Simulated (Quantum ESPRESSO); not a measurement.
# Calculated records

```cif
data_alco
_symmetry_space_group_name_H-M 'P 1'
_symmetry_Int_Tables_number 1
_cell_length_a 2.8194
_cell_length_b 3.9872
_cell_length_c 29.9553
_cell_angle_alpha 90.000
_cell_angle_beta 90.000
_cell_angle_gamma 90.000
_cell_volume 336.75
loop_
_atom_site_label
_atom_site_type_symbol
_atom_site_fract_x
_atom_site_fract_y
_atom_site_fract_z
_atom_site_occupancy
Al1 Al 0.00000 0.00000 0.73400 1
Co2 Co 0.50000 0.50000 0.73185 1
Al3 Al 0.00000 0.50000 0.66696 1
Co4 Co 0.50000 0.00000 0.66583 1
Al5 Al 0.00000 0.00000 0.59998 1
Co6 Co 0.50000 0.50000 0.59972 1
Al7 Al 0.00000 0.50000 0.53328 1
Co8 Co 0.50000 0.00000 0.53328 1
Al9 Al 0.00000 0.00000 0.46672 1
Co10 Co 0.50000 0.50000 0.46672 1
Al11 Al 0.00000 0.50000 0.40002 1
Co12 Co 0.50000 0.00000 0.40028 1
Al13 Al 0.00000 0.00000 0.33304 1
Co14 Co 0.50000 0.50000 0.33417 1
Al15 Al 0.00000 0.50000 0.26600 1
Co16 Co 0.50000 0.00000 0.26815 1
_calc_subject 'Bands by layer and vacuum level of the (110) face of CsCl-type AlCo (16-atom slab)'
_calc_method 'DFT, PBEsol, plane waves, ultrasoft GBRV pseudopotentials, scalar-relativistic'
_calc_program 'Quantum ESPRESSO 7.5'
_calc_settings_of_one_run 'cutoff 544.2 eV, 14×10×1 k-mesh, fd occupations, smearing width 0.05 eV, gbrv-pbesol-1.5, 97 bands, photon energies (21.2, 60, 150, 1486.7, 8047.8) eV, gaussian fwhm 0.45 eV, lorentzian fwhm at zero 0.05 eV, lorentzian slope 0.03 eV per eV, sample temperature 300 K, light linear, emission gaussian fwhm 0.8 eV, DOS method Gaussian, starting moments on Co, summing to 16 μB'
_calc_work_function '5.02 eV'
_calc_co_3d_centre_of_the_filled_part_above_minus_10_ev_from_the_plotted_curve_middle '-2.08 eV'
_calc_co_3d_centre_of_the_filled_part_above_minus_10_ev_from_the_plotted_curve_layer_3 '-2.02 eV'
_calc_co_3d_centre_of_the_filled_part_above_minus_10_ev_from_the_plotted_curve_layer_1 '-1.40 eV'
```

Measured cost of this study's runs, whether or not they are used above (AlCo, 16 atoms, cutoff 544.2 eV), on shared hosts:

| program | run | level | k-mesh | hardware | wall time |
| --- | --- | --- | --- | --- | --- |
| Quantum ESPRESSO's pw.x | SCF | PBEsol, spin-polarised | 14×10×1 | 4 MPI ranks of Arm Neoverse V1 | 28 min |
| Quantum ESPRESSO's pp.x and average.x | post-processing | PBEsol | 14×10×1 | 1 thread of Arm Neoverse V1 | 2.4 s |
| Quantum ESPRESSO's projwfc.x | projections | PBEsol | 14×10×1 | 4 MPI ranks of Arm Neoverse V1 | 17 s |
| Quantum ESPRESSO's pw.x | bands at fixed density | PBEsol, spin-polarised | – | 4 MPI ranks of Arm Neoverse V1 | 5.6 min |

Each time is that of one step. Some steps read the files of earlier runs, which need not all be listed here.

[Logs are printed without paths, hosts, clocks, repeated set-up lines and the standing remarks that a program may print on its own settings, such as how far it seeks lower states.]

[Hosts, paths, dates, database ids (printed as entryN), source tags and the programs' standing remarks are cut or masked in the printed files.]

[Maps of the electrostatic potential energy from the unnamed code leave out the sawtooth potential of an applied field or a dipole correction, so their vacuum need not be flat; work functions include it.]
